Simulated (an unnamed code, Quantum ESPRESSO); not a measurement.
# K: heat capacity C_V against temperature, fitted and tested on a withheld row

This is not the structure that K takes at ambient pressure and room temperature (bcc); it is a model or a phase of other conditions.

System: K, 1 K in the cell, space group Fm-3m. Cell as run: a = 4.500, b = 4.500, c = 4.500 Å, angles 60.0, 60.0, 60.0°, 1 atoms.

Method: DFT LDA, scalar-relativistic, plane waves, PseudoDojo norm-conserving pseudopotentials (Quantum ESPRESSO 7.5). Settings shared by all rows: cutoff 72 Ry, 8×8×8 k-mesh, Methfessel-Paxton occupations, smearing width 0.02 Ry, 2×2×2 q-mesh, acoustic sum rule “crystal”, DOS mesh 12×12×12. λ is 0.10 by Gaussian broadening on the dense mesh and 0.13 by the unnamed code's sums without a broadening; neither is converged in the meshes. These are harmonic frequencies at zero temperature: anharmonic shifts and linewidths and thermal expansion are left out. The q mesh stands for a supercell only 9.0 Å across, so branches between the solved wavevectors are rough. The structure comes from a database and need not be the phase that is stable at ambient conditions.

Harmonic thermodynamic functions per atom, summed over the density of states scaled to three modes an atom; melting is ignored.

The table, with one value held back:

```
temperature (K)  heat capacity C_V (J/mol-atom/K)
              0                              0.00
             50                             20.11
            100                             23.57
            200                                 ?
            300                             24.78
            400                             24.85
            500                             24.89
            600                             24.90
            700                             24.92
            800                             24.92
            900                             24.93
           1000                             24.93
```

**Question.** Choose a law, fit it, and give the withheld heat capacity C_V (temperature = 200 K).

**Law.** At high temperature the harmonic heat capacity approaches 3R as C_V = 3R (1 − Θ²/20T² + b/T⁴), a parabola in 1/T², with Θ the second-moment Debye temperature. Only rows above 0.85 × 3R are used. In symbols, C_V = c0 + c1 w + c2 w², w = 10⁴/T², with heat capacity C_V in J/mol-atom/K.

**Fit.** Least squares on 9 rows gives c0 = 24.9466, c1 = -1.5186 and c2 = 0.14202.

```
temperature (K)         w  computed     fit  computed − fit
            100         1     23.57  23.570           0.000
            300   0.11111     24.78  24.780           0.000
            400    0.0625     24.85  24.852          -0.002
            500      0.04     24.89  24.886           0.004
            600  0.027778     24.90  24.905          -0.005
            700  0.020408     24.92  24.916           0.004
            800  0.015625     24.92  24.923          -0.003
            900  0.012346     24.93  24.928           0.002
           1000      0.01     24.93  24.931          -0.001
```

The intercept, 24.95, stands against 3R = 24.94 J/(mol K). From the linear term, Θ = √(−20 × 10⁴ c1 / c0) = 110 K.

**Prediction.** At temperature = 200 K, w = 0.25, so the law predicts 24.576 J/mol-atom/K. The computed value is 24.59 J/mol-atom/K, 0.014 above the prediction (0.1 % of it). The row lies between fitted rows, so this is an interpolation. The miss is 4.9 times the rms residual of the fit, 0.003.

Measured cost of this study's runs, whether or not they are used above (LDA, K, 1 atom, k-mesh 8×8×8, cutoff 72 Ry, q-mesh 2×2×2), on shared hosts:

| program | run | hardware | wall time |
| --- | --- | --- | --- |
| Quantum ESPRESSO's ph.x | phonons by linear response | 4 MPI ranks of Arm Neoverse V2 | 2.3 min |
| Quantum ESPRESSO's matdyn.x | phonon density of states, Eliashberg function | 1 thread of Arm Neoverse V2 | 1.3 s |

Each time is that of one step. Some steps read the files of earlier runs, which need not all be listed here.

[Host names and launcher messages were left out of these logs when they were recorded.]

[Logs are printed without paths, hosts, clocks, repeated set-up lines and the standing remarks that a program may print on its own settings, such as how far it seeks lower states.]

[Hosts, paths, dates, database ids (printed as entryN), source tags and the programs' standing remarks are cut or masked in the printed files.]
